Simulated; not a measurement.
## PbS (Galena, Fm-3m): free strain along [111] against strain, fitted and tested on a withheld row

The database entry behind the starting cell differs from later determinations by our own check (about 0.1 % short), so it need not match the best structure at ambient conditions.

System: PbS (Galena, Fm-3m), 1 S and 1 Pb in the cell. From the study “PbS (Galena, Fm-3m) under biaxial strain in the (111) plane”.

Method: DFT LDA, scalar-relativistic, plane waves, PAW; PAW set soft_1. Settings shared by all rows: cutoff 420 eV, Gaussian occupations, smearing width 0.01 eV. Spin-orbit coupling is left out, which can matter for the heavy elements here. The PAW files were made for PBE; the program adapts parts of them to the functional of the run, but their partial waves stay those of PBE, an approximation that was not tested in this session. Only the zone centre was solved, so an instability at another wavevector cannot show here.

Stress is positive in compression; energies are extrapolated to zero smearing, and E0 is that at rest; imaginary frequencies occur in the series; the edges not held and the atoms are relaxed in each cell; all runs use 12×12×12 k points and Gaussian smearing of 0.01 eV.

The table, with one value held back:

```csv
strain (%),free strain along [111] (%)
-4,?
-3,3.302
-2,2.199
-1,1.109
0,0.000
1,-1.160
2,-2.283
3,-3.426
4,-4.590
```

Choose a law, fit it, and give the withheld free strain along [111] (strain = -4 %).

**Law.** A free edge answers a strain in proportion at first, so a cubic holds the ratio and its change. In symbols, y = c0 + c1 x + c2 x² + c3 x³, both in %, with free strain along [111] in %.

**Fit.** Least squares on 8 rows gives c0 = -0.013801, c1 = -1.12421, c2 = -0.0058799 and c3 = 2.6515e-4.

```csv
strain (%),computed,fit,computed − fit
-3,3.302,3.2988,0.0032
-2,2.199,2.2090,-0.0100
-1,1.109,1.1043,0.0047
0,0.000,-0.0138,0.0138
1,-1.160,-1.1436,-0.0164
2,-2.283,-2.2836,0.0006
3,-3.426,-3.4322,0.0062
4,-4.590,-4.5877,-0.0023
```

At zero strain the ratio is −c1 = 1.12, the biaxial relaxation ratio of this plane.

**Prediction.** At strain = -4 % the law predicts 4.3720 %. The computed value is 4.394 %, 0.0220 above the prediction (0.5 % of it). The row lies beyond the fitted rows, so this is an extrapolation. The miss is 2.5 times the rms residual of the fit, 0.0089.

Measured cost of this study's runs, whether or not they are used above (LDA, PbS, 2 atoms, cutoff 420 eV), all on 4 threads of Intel Xeon at 2.50GHz (Skylake/Cascade Lake), shared host:

| run | k-mesh | runs | wall time |
| --- | --- | --- | --- |
| cell relaxation | 10×10×10 | 1 | 14 s |
| cell relaxation | 12×12×12 | 9 | 9.3 to 33 s each |
| DFPT phonons | 12×12×12 | 9 | 28 to 63 s each |

[Logs are printed without paths, hosts, clocks, repeated set-up lines and the standing remarks that a program may print on its own settings, such as how far it seeks lower states.]

[Hosts, paths, dates, database ids (printed as entryN), source tags and the programs' standing remarks are cut or masked in the printed files.]
